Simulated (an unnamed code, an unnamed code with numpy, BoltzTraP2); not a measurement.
# Carriers in AgI

How do electrons and holes move in AgI? Find the band edges, their curvature and the transport coefficients against doping.

Method: DFT LDA, scalar-relativistic, plane waves, PAW, in the unnamed code.

Most raw output is cut from this account.

The database entry behind the starting cell differs from later determinations by our own check (about 0.3 % short), so it need not match the best structure at ambient conditions.

### Step 1. Starting point

It takes space group F-43m (No. 216, cubic). Conventional cell: a = 6.473 Å, b = 6.473 Å, c = 6.473 Å, α = 90.00°, β = 90.00°, γ = 90.00°. Ag has 4 I at 2.80 Å nearest. Nearest to I lie 4 Ag at 2.80 Å. Farther neighbours and most contacts between anions are not listed.

### Step 2. A first look on a coarse mesh

A coarse mesh with broad smearing shows cheaply whether there is a gap and how far the cell is from rest. The later settings follow from it.

input.yaml

```yaml
crystal:
  lattice:
    - [0.0, 3.2365, 3.2365]
    - [3.2365, 0.0, 3.2365]
    - [3.2365, 3.2365, 0.0]
  atoms:
    - { symbol: Ag, position: [0.0, 0.0, 0.0] }
    - { symbol: I, position: [0.75, 0.75, 0.75] }
kpoints:
  mp_grid: { grid: [6, 6, 6] }
hamiltonian:
  xc: lda
scf:
  occupations: { method: gaussian, width: 0.1 }
output:
  forces: true
  stress: true
  eigenvalues: true
```

Run with:

```sh
dft run input.yaml --threads 2 --pin off --max-ram 5120MiB --backend cpu --events-out ev --progress --plain --runs-dir out
```

Wall time 1.1 s (2 threads of Arm Neoverse V2, shared host); peak memory 0.3 GiB.

Numbers from this step:

```
free energy                         : -14814.2810 eV
pressure                            : -2.059 GPa
energy per atom                     : -7407.1405 eV
volume per atom                     : 33.90 Å³
VBM k                               : 0, 0, 0
CBM k                               : 0, 0, 0
gap on the ground-state mesh        : 1.054 eV
direct gap on the ground-state mesh : 1.054 eV
```

The cell starts stretched (-2.1 GPa), and the mesh shows a gap of 1.05 eV.

### Step 3. Relaxation

Band edges move by tens of meV for each per cent of volume, so cell and ions are relaxed before anything is read from the bands.

input.yaml, the sections that differ from step 2:

```yaml
kpoints:
  mp_grid: { grid: [8, 8, 8] }
scf:
  occupations: { method: gaussian, width: 0.02 }
output:
  forces: true
  stress: true
  eigenvalues: true
  write_density: true
  write_potential: true
  elf: true
  volumetric_format: npy
relax:
  adjacent_minimum: "off"
  f_tol: 0.005
  max_steps: 80
  cell: { stress_tol: 0.05 }
# crystal, hamiltonian: as in step 2
```

Run time: 11 s. Hardware: 2 threads; peak memory 0.37 GiB; 22 s of CPU time.

Step by step:

| step | energy less that of the first step (eV) | largest force component (eV/Å) | pressure (GPa) | volume (Å³) |
| --- | --- | --- | --- | --- |
| 1 | 0.0000 | 0.0000 | -2.07 | 67.80 |
| 2 | -0.0252 | 0.0000 | 0.68 | 62.94 |
| 3 | -0.0271 | 0.0000 | -0.09 | 64.08 |
| 4 | -0.0272 | 0.0000 | 0.00 | 63.95 |
| 5* | -0.0265 | 0.0000 | 0.00 | 63.95 |

Relaxation steps marked * repeat the geometry before them on a plane-wave basis chosen anew for their cell, so energy and pressure can jump there.

Forces are held to the 24 operations that the run works with; a distortion that breaks them can't arise in this run.

| conventional cell, symmetrised | before | after | change |
| --- | --- | --- | --- |
| a (Å) | 6.473 | 6.348 | -1.9 % |
| b (Å) | 6.473 | 6.348 | -1.9 % |
| c (Å) | 6.473 | 6.348 | -1.9 % |
| volume (Å³/atom) | 33.90 | 31.98 | -5.7 % |

Final coordinates:

```xyz
2
Lattice="0.0000 3.1740 3.1740 3.1740 0.0000 3.1740 3.1740 3.1740 0.0000" Properties=species:S:1:pos:R:3 pbc="T T T"
Ag    0.0000    0.0000    0.0000
I     4.7610    4.7610    4.7610
```

Numbers from this step:

```yaml
free_energy: -14814.3090 eV
pressure: 4.14e-4 GPa
energy_per_atom: -7407.1545 eV
volume_per_atom: 31.98 Å³
gap_on_the_ground_state_mesh: 1.058 eV
direct_gap_on_the_ground_state_mesh: 1.058 eV
```

ELF in the ac plane of a cell with a along [110], b along [-110] and c along [001] of the cube at fractional y = 0.000, with atoms of Ag and I within 0.2 Å of it. It is the smooth field of the valence electrons, not physical close to the nuclei.

Ten even steps from '0' (0.01) to '9' (0.80), each cell a mean:
```
9742122212479863212212368
6532100012356542110011246
3221000001223322100001223
1110000000111111000000111
1000000000001000000000000
0000000000000000000000000
0000000000000000000000000
0000122210000000012210000
0002466642000001356653100
0036888886300014788887410
0158876788510037877778730
0268743478620148863368841
1268634368621147743357741
2247743477422226763368622
4325776775234423777777324
7633688863367742478874247
9742367532479963246642369
```
Columns run along a (9.0 Å), rows up along c (6.3 Å), edges of the conventional cell, whose origin can differ from the input's. Atoms in or near the plane, at fractional coordinates: Ag at (0.50, 0.00), Ag at (0.00, 0.00), I at (0.75, 0.25), I at (0.25, 0.25).

Electrostatic potential energy in the ac plane of a cell with a along [110], b along [-110] and c along [001] of the cube at fractional y = 0.000, with atoms of Ag and I within 0.2 Å of it. With pseudopotentials it is smooth inside the atoms' cores, unlike the true potential.

Ten even steps from '0' (-27 eV) to '9' (13 eV), each cell a mean:
```
0048999998400026999999610
1369999999631258999999842
6789999999876789999999986
9999999999999999999999999
9999999999999999999999999
9999999999999999999999999
9999999999999999999999999
9999999999999999999999999
9999999999999999999999999
9999876789999999876678999
9998544458999999744447999
9996368636999998448845899
9985499946899997469964799
8886379636888888448844888
4577534457754468644446864
0158876788510037876678730
0038999998300016899998610
```
Columns run along a (9.0 Å; values clipped at the 3rd and 97th percentile), rows up along c (6.3 Å), edges of the conventional cell, whose origin can differ from the input's. Atoms in or near the plane, at fractional coordinates: Ag at (0.50, 0.00), Ag at (0.00, 0.00), I at (0.75, 0.25), I at (0.25, 0.25).

Valence density in the ac plane of a cell with a along [110], b along [-110] and c along [001] of the cube at fractional y = 0.000, with atoms of Ag and I within 0.2 Å of it. It is the smooth field of the valence electrons, not physical close to the nuclei.

Ten steps, logarithmic in the rise over the least value, from '_' (0 e/Å³) to '@' (18 e/Å³), each cell a mean:
```
@@%%==..__________::++%%@@@@**--..________..--**@@
##++--..__________..--++##**==::____________::==**
--::..______________..::----::..____________..::--
..______________________....____________________..
__________________________________________________
__________________________________________________
__________________________________________________
__________________________________________________
__________......__________________......__________
______....::::::....____________..::::::::..______
______..--==++==--..__________..::--++++--::..____
____..::==##%%##==::..________..--**%%%%**--..____
____..--++%%@@%%++--..______..::--##@@@@##--::..__
......::==##%%##==::..........::--**%%%%**--::....
++--::::--==++==--::::==++==--::::--++++--::::--==
%%##==::::::::::::::==##%%##++::::::::::::::::++%%
@@%%++::..........::++%%@@@@##--............--##@@
```
Columns run along a (9.0 Å), rows up along c (6.3 Å), edges of the conventional cell, whose origin can differ from the input's. Atoms in or near the plane, at fractional coordinates: Ag at (0.50, 0.00), Ag at (0.00, 0.00), I at (0.75, 0.25), I at (0.25, 0.25).

### Step 4. Tighter thresholds

The runs that follow take small differences, which need a base closer to rest than an ordinary relaxation gives.

input.yaml

```yaml
crystal:
  lattice:
    - [0.0, 3.1740117259, 3.1740117259]
    - [3.1740117259, 0.0, 3.1740117259]
    - [3.1740117259, 3.1740117259, 0.0]
  atoms:
    - { symbol: Ag, position: [0.0, 0.0, 0.0] }
    - { symbol: I, position: [0.75, 0.75, 0.75] }
kpoints:
  mp_grid: { grid: [8, 8, 8] }
hamiltonian:
  xc: lda
scf:
  occupations: { method: fixed }
output:
  forces: true
  stress: true
  eigenvalues: true
relax:
  adjacent_minimum: "off"
  f_tol: 0.001
  max_steps: 60
  cell: { stress_tol: 0.01 }
```

The job ended after 4.3 s (2 threads; peak memory 0.35 GiB; 8.4 s of CPU time).

Little changed from the start: no atom moved by 0.005 Å and no cell edge by 0.1 %.

### Step 5. Band mesh and path

Transport needs the bands over the whole zone. They are solved at fixed density on 18×18×18 points, with empty bands.

input.yaml, the sections that differ from step 4:

```yaml
kpoints:
  mp_grid: { grid: [8, 8, 8] }
  band_path:
    path:
      - [[0.0, 0.0, 0.0], [-0.5, -0.5, 0.0], [-0.375, -0.375, 0.25]]
      - [[-0.375, 0.0, 0.375], [0.0, 0.0, 0.0], [0.0, 0.0, 0.5], [-0.5, -0.25, 0.25], [-0.5, -0.5, 0.0]]
    npoints: 8
scf:
  occupations: { method: gaussian, width: 0.01 }
  n_extra_bands: 8
output:
  eigenvalues: true
  boltztrap: { nscf_kmesh: [18, 18, 18] }
checkpoint:
  read: start.run
  write: ck
  compress: false
  write_wavefunctions: false
  write_every: 100000
# crystal, hamiltonian: as in step 4
# relax: removed
```

Run time: 14 s. Hardware: 2 threads; peak memory 0.4 GiB; 27 s of CPU time.

Electronic bands along the path, in eV, zero at the Fermi level of the run; v1 is the highest filled band, c1 the lowest empty one:

| point | v4 | v3 | v2 | v1 | c1 | c2 | c3 | c4 |
| --- | --- | --- | --- | --- | --- | --- | --- | --- |
| Γ | -3.95 | -0.53 | -0.53 | -0.53 | 0.53 | 5.01 | 5.01 | 5.01 |
| halfway | -3.90 | -2.19 | -1.59 | -1.59 | 2.73 | 3.47 | 6.61 | 6.61 |
| X | -3.82 | -3.45 | -2.58 | -2.58 | 2.70 | 3.14 | 7.96 | 9.20 |
| halfway | -3.78 | -3.60 | -2.70 | -2.46 | 2.92 | 3.46 | 7.56 | 8.46 |
| U | -3.92 | -3.63 | -2.83 | -2.16 | 3.16 | 4.37 | 7.02 | 7.49 |
| jump to K | -3.92 | -3.63 | -2.83 | -2.16 | 3.16 | 4.37 | 7.02 | 7.49 |
| halfway | -3.92 | -2.62 | -1.86 | -0.98 | 2.65 | 4.78 | 5.33 | 5.71 |
| Γ | -3.95 | -0.53 | -0.53 | -0.53 | 0.53 | 5.01 | 5.01 | 5.01 |
| halfway | -3.96 | -2.46 | -0.95 | -0.95 | 1.87 | 5.00 | 5.51 | 5.51 |
| L | -3.92 | -3.78 | -1.36 | -1.36 | 1.98 | 5.54 | 5.54 | 6.54 |
| halfway | -3.91 | -3.67 | -2.32 | -1.79 | 3.25 | 4.62 | 5.88 | 7.00 |
| W | -3.71 | -3.57 | -3.03 | -2.40 | 4.28 | 4.46 | 5.70 | 6.29 |
| halfway | -3.73 | -3.63 | -2.78 | -2.47 | 3.32 | 3.60 | 7.19 | 7.41 |
| X | -3.82 | -3.45 | -2.58 | -2.58 | 2.70 | 3.14 | 7.96 | 9.20 |

The path shows a direct gap of 1.06 eV (valence top at Γ, conduction bottom at Γ).

### Step 6. Effective masses

Central differences along 13 directions give the curvature at each extremum. Two step lengths are used, which the caption names.

input.yaml, the sections that differ from step 5:

```yaml
kpoints:
  mp_grid: { grid: [8, 8, 8] }
output:
  eigenvalues: true
  eigenstates:
    kpoints:
      - [0.0, 0.0, 0.0]
      - [0.0, 0.004041277, 0.004041277]
      - [0.004041277, 0.0, 0.004041277]
      - [0.004041277, 0.004041277, 0.0]
      - [0.002857615, 0.002857615, 0.005715229]
      - [-0.002857615, 0.002857615, 0.0]
      - [0.002857615, 0.005715229, 0.002857615]
      - [-0.002857615, 0.0, 0.002857615]
      [... 98 more points cut here ...]
# crystal, hamiltonian, scf, checkpoint: as in step 5
```

Elapsed: 7.4 s, on 2 threads; peak memory 0.34 GiB.

Numbers from this step:

```yaml
gap: 1.058 eV
least_direct_gap_at_the_extrema: 1.058 eV
```

Principal masses from central differences at 0.008 and 0.03 1/Å; none where several bands meet, where no mass tensor could be fitted or where the gap at the point is too small for a parabola. Band extrema:

| band | point | k1 | k2 | k3 | valleys in the zone | degeneracy | E - E_VBM (eV) | direct gap there (eV) | m1 (m_e) | m2 (m_e) | m3 (m_e) | DOS mass of one valley (m_e) | conductivity mass (m_e) | non-parabolicity (1/eV) |
| --- | --- | --- | --- | --- | --- | --- | --- | --- | --- | --- | --- | --- | --- | --- |
| conduction | Γ | 0 | 0 | 0 | 1 | 1 | 1.058 | 1.058 | 0.133 | 0.133 | 0.133 | 0.133 | 0.133 | - |
| valence | Γ | 0 | 0 | 0 | 1 | 3 | 0 | 1.058 | - | - | - | - | - | - |

Cartesian directions of the cell. Directional masses, by row:

| band | point | branch from the edge | offset from the edge (eV) | m along 100 (m_e) | m along 010 (m_e) | m along 001 (m_e) | m along 110 (m_e) | m along 101 (m_e) | m along 011 (m_e) | m along 111 (m_e) |
| --- | --- | --- | --- | --- | --- | --- | --- | --- | --- | --- |
| conduction | Γ | 1 | 0 | 0.133 | 0.133 | 0.133 | 0.133 | 0.133 | 0.133 | 0.133 |
| valence | Γ | 1 | 0 | 0.627 | 0.627 | 0.627 | 2.56 | 2.56 | 2.56 | 1.26 |
| valence | Γ | 2 | 0 | 0.627 | 0.627 | 0.627 | 0.626 | 0.626 | 0.626 | 1.26 |
| valence | Γ | 3 | 0 | 0.156 | 0.156 | 0.156 | 0.132 | 0.132 | 0.132 | 0.125 |

The band alignment (eV, zero at the valence-band maximum):

|  | energy (eV) |
| --- | --- |
| conduction Γ | 1.06 |
| valence Γ | 0.00 |
| valence Γ | 0.00 |
| valence Γ | 0.00 |

The refined gap is 1.058 eV, within a few meV of the value on the ground-state mesh. The valence top is threefold here, which spin–orbit coupling would split.

### Step 7. Transport from the interpolated bands

Boltzmann transport with one relaxation time: doping only moves the chemical potential, and τ drops out of the Seebeck and Hall coefficients.

This step: DFT LDA, scalar-relativistic, plane waves, PAW (unnamed code with numpy post-processing).

Numbers from this step:

| Quantity | Value |
| --- | --- |
| hole density-of-states mass at 300 K | 1.77 m_e, all valleys |
| electron density-of-states mass at 300 K | 0.142 m_e, all valleys; rough where light |
| gap used | 1.058 eV |

Rigid bands, constant relaxation time; rows that the mesh does not resolve are left out; x, y and z agree. Transport, by row, the first 40 of 45 rows:

| T (K) | doping (cm^-3, + holes) | mu - E_VBM (eV) | S x (uV/K) | sigma/tau x (1/(Ω m s)) | kappa_e/tau x (W/(m K s)) | S² sigma/tau x (W/(m K² s)) | R_H, B along z (cm³/C) | Lorenz number (1e-8 V²/K²) | conductivity mass (m_e) | minority/majority carriers | mean S with tau ~ 1/DOS (uV/K) |
| --- | --- | --- | --- | --- | --- | --- | --- | --- | --- | --- | --- |
| 300 | -1.00e21 | 2.235 | -10.4 | 5.59e19 | 4.11e14 | 6.01e9 | -0.00533 | 2.45 | 0.504 | 1.70e-39 | 4.6 |
| 300 | -3.00e20 | 1.767 | -15.7 | 2.55e19 | 1.86e14 | 6.30e9 | -0.0202 | 2.43 | 0.331 | 4.10e-31 | -1.4 |
| 300 | -1.00e20 | 1.473 | -26 | 1.15e19 | 8.30e13 | 7.78e9 | -0.062 | 2.41 | 0.245 | 1.10e-25 | -5.6 |
| 300 | -3.00e19 | 1.272 | -48.9 | 4.40e18 | 3.08e13 | 1.05e10 | -0.208 | 2.33 | 0.192 | 8.60e-22 | -18.6 |
| 300 | -1.00e19 | 1.165 | -89.8 | 1.68e18 | 1.09e13 | 1.36e10 | -0.625 | 2.16 | 0.167 | 1.60e-19 | -58.1 |
| 300 | -1.00e18 | 1.056 | -244.4 | 1.85e17 | 1.06e12 | 1.11e10 | -6.29 | 1.91 | 0.152 | 1.10e-16 | -192 |
| 300 | -1.00e17 | 0.9912 | -436.8 | 1.88e16 | 1.04e11 | 3.59e9 | -62.8 | 1.85 | 0.15 | 1.30e-14 | -380.9 |
| 300 | 1.00e17 | 0.1651 | 777.7 | 4.00e15 | 2.21e10 | 2.42e9 | 67.9 | 1.84 | 0.705 | 1.40e-14 | 723.5 |
| 300 | 1.00e18 | 0.1054 | 579.4 | 4.00e16 | 2.21e11 | 1.34e10 | 6.79 | 1.84 | 0.705 | 1.30e-16 | 525.3 |
| 300 | 3.00e18 | 0.0767 | 485 | 1.20e17 | 6.63e11 | 2.82e10 | 2.26 | 1.84 | 0.705 | 1.50e-17 | 431.3 |
| 300 | 1.00e19 | 0.0446 | 382.1 | 4.00e17 | 2.22e12 | 5.84e10 | 0.674 | 1.85 | 0.704 | 1.30e-18 | 329.7 |
| 300 | 3.00e19 | 0.0134 | 289.6 | 1.20e18 | 6.70e12 | 1.01e11 | 0.222 | 1.85 | 0.702 | 1.30e-19 | 240.8 |
| 300 | 1.00e20 | -0.027 | 192.5 | 4.04e18 | 2.30e13 | 1.50e11 | 0.0642 | 1.9 | 0.697 | 8.10e-21 | 152.6 |
| 300 | 3.00e20 | -0.0803 | 113.4 | 1.21e19 | 7.45e13 | 1.56e11 | 0.0204 | 2.05 | 0.699 | 3.40e-22 | 83.4 |
| 300 | 1.00e21 | -0.1878 | 55 | 3.83e19 | 2.65e14 | 1.16e11 | 0.00571 | 2.31 | 0.735 | 1.60e-24 | 33.6 |
| 600 | -3.00e20 | 1.76 | -31.3 | 2.53e19 | 3.65e14 | 2.48e10 | -0.0203 | 2.4 | 0.334 | 9.80e-16 | -2.3 |
| 600 | -1.00e20 | 1.464 | -51.8 | 1.13e19 | 1.58e14 | 3.03e10 | -0.0625 | 2.33 | 0.25 | 9.10e-13 | -11.4 |
| 600 | -3.00e19 | 1.257 | -94.8 | 4.22e18 | 5.48e13 | 3.80e10 | -0.21 | 2.16 | 0.2 | 1.60e-10 | -47.1 |
| 600 | -1.00e19 | 1.141 | -158.3 | 1.57e18 | 1.88e13 | 3.94e10 | -0.632 | 1.99 | 0.179 | 4.70e-9 | -108.1 |
| 600 | -3.00e18 | 1.053 | -247.4 | 4.96e17 | 5.62e12 | 3.04e10 | -2.11 | 1.89 | 0.17 | 8.50e-8 | -192.1 |
| 600 | -1.00e18 | 0.9885 | -337.4 | 1.68e17 | 1.87e12 | 1.91e10 | -6.34 | 1.85 | 0.168 | 8.90e-7 | -279.9 |
| 600 | -1.00e17 | 0.8658 | -533.5 | 1.69e16 | 1.87e11 | 4.82e9 | -63.4 | 1.84 | 0.166 | 9.60e-5 | -475 |
| 600 | 1.00e17 | 0.3874 | 862.9 | 3.96e15 | 4.72e10 | 2.95e9 | 61.7 | 1.99 | 0.712 | 9.70e-5 | 777.7 |
| 600 | 1.00e18 | 0.2682 | 665.4 | 3.96e16 | 4.25e11 | 1.75e10 | 6.18 | 1.79 | 0.712 | 9.60e-7 | 617.6 |
| 600 | 3.00e18 | 0.2112 | 570.8 | 1.19e17 | 1.27e12 | 3.87e10 | 2.06 | 1.79 | 0.712 | 1.10e-7 | 523.5 |
| 600 | 1.00e19 | 0.1483 | 467.3 | 3.96e17 | 4.25e12 | 8.64e10 | 0.617 | 1.79 | 0.712 | 9.50e-9 | 420.3 |
| 600 | 3.00e19 | 0.0896 | 373.3 | 1.19e18 | 1.28e13 | 1.65e11 | 0.205 | 1.8 | 0.713 | 1.00e-9 | 327 |
| 600 | 1.00e20 | 0.0208 | 272 | 3.95e18 | 4.33e13 | 2.92e11 | 0.0609 | 1.83 | 0.714 | 8.10e-11 | 227.8 |
| 600 | 3.00e20 | -0.0543 | 184.3 | 1.17e19 | 1.35e14 | 3.99e11 | 0.0198 | 1.91 | 0.72 | 6.30e-12 | 143.8 |
| 600 | 1.00e21 | -0.1761 | 103.5 | 3.76e19 | 4.77e14 | 4.03e11 | 0.00565 | 2.11 | 0.749 | 1.80e-13 | 69 |
| 900 | -3.00e20 | 1.749 | -47.1 | 2.49e19 | 5.30e14 | 5.54e10 | -0.0204 | 2.36 | 0.339 | 1.80e-10 | -3.8 |
| 900 | -1.00e20 | 1.448 | -77.3 | 1.10e19 | 2.21e14 | 6.56e10 | -0.0631 | 2.24 | 0.257 | 2.60e-8 | -22.4 |
| 900 | -3.00e19 | 1.233 | -134.8 | 4.00e18 | 7.40e13 | 7.27e10 | -0.213 | 2.05 | 0.211 | 1.40e-6 | -75.1 |
| 900 | -1.00e19 | 1.1 | -208.9 | 1.46e18 | 2.53e13 | 6.35e10 | -0.64 | 1.93 | 0.194 | 2.40e-5 | -148.2 |
| 900 | -3.00e18 | 0.988 | -303.7 | 4.54e17 | 7.71e12 | 4.18e10 | -2.13 | 1.89 | 0.186 | 3.30e-4 | -241.5 |
| 900 | -1.00e18 | 0.8973 | -394.3 | 1.54e17 | 2.84e12 | 2.39e10 | -6.38 | 2.05 | 0.184 | 0.0032 | -332.6 |
| 900 | -1.00e17 | 0.7341 | -493.3 | 2.04e16 | 2.57e12 | 4.98e9 | -45.2 | 14 | - | 0.21 | -507.7 |
| 900 | 1.00e17 | 0.6126 | 164 | 8.93e15 | 5.27e12 | 2.40e8 | -36.5 | 65.5 | - | 0.21 | -603.7 |
| 900 | 1.00e18 | 0.452 | 695.9 | 3.90e16 | 1.80e12 | 1.89e10 | 5.41 | 5.14 | 0.724 | 0.0033 | 126.5 |
| 900 | 3.00e18 | 0.3668 | 620.2 | 1.15e17 | 2.26e12 | 4.44e10 | 1.95 | 2.18 | 0.733 | 3.70e-4 | 484.7 |

Mean of the diagonal. The Seebeck coefficient by p-type doping:

| p-type doping (cm^-3) | 300 K (μV/K) | 600 K (μV/K) | 900 K (μV/K) |
| --- | --- | --- | --- |
| 1.0e17 | 778 | 863 | 164 |
| 1.0e18 | 579 | 665 | 696 |
| 3.0e18 | 485 | 571 | 620 |
| 1.0e19 | 382 | 467 | 519 |
| 3.0e19 | 290 | 373 | 425 |
| 1.0e20 | 192 | 272 | 323 |
| 3.0e20 | 113 | 184 | 232 |
| 1.0e21 | 55 | 104 | 143 |

Table of density of states by energy, zero at the valence-band maximum; read off at these points:

| energy (eV) | density of states (states/eV/cell) |
| --- | --- |
| -1.4 | 2.45 |
| -1.2 | 2.40 |
| -1.0 | 2.40 |
| -0.8 | 1.93 |
| -0.6 | 1.25 |
| -0.4 | 0.878 |
| -0.2 | 0.529 |
| 0.0 | 0.033 |
| 0.2 | 0 |
| 0.4 | 0 |
| 0.6 | 0 |
| 0.8 | 0 |
| 1.0 | 0 |
| 1.2 | 0.00700 |
| 1.4 | 0.0220 |
| 1.6 | 0.049 |
| 1.8 | 0.064 |
| 2.0 | 0.08 |
| 2.2 | 0.155 |
| 2.4 | 0.176 |

The hot, lightly doped rows show conduction by both carriers. Its onset is set by the gap, which a semilocal level does not get right.

Settings: bands on 18×18×18 points, 1247 star functions (5 a point), sums on 108×108×108; no shift of the gap.

The thermal density-of-states mass of electrons, 0.14 mₑ, agrees with 0.13 mₑ from the curvature and the valley count.

(Continued in part 2 of 2.)

[Launcher and loader lines and one remark on files are left out of these logs.]

[Logs are printed without paths, hosts, clocks, repeated set-up lines and the standing remarks that a program may print on its own settings, such as how far it seeks lower states.]

[Hosts, paths, dates, database ids (printed as entryN), source tags and the programs' standing remarks are cut or masked in the printed files.]
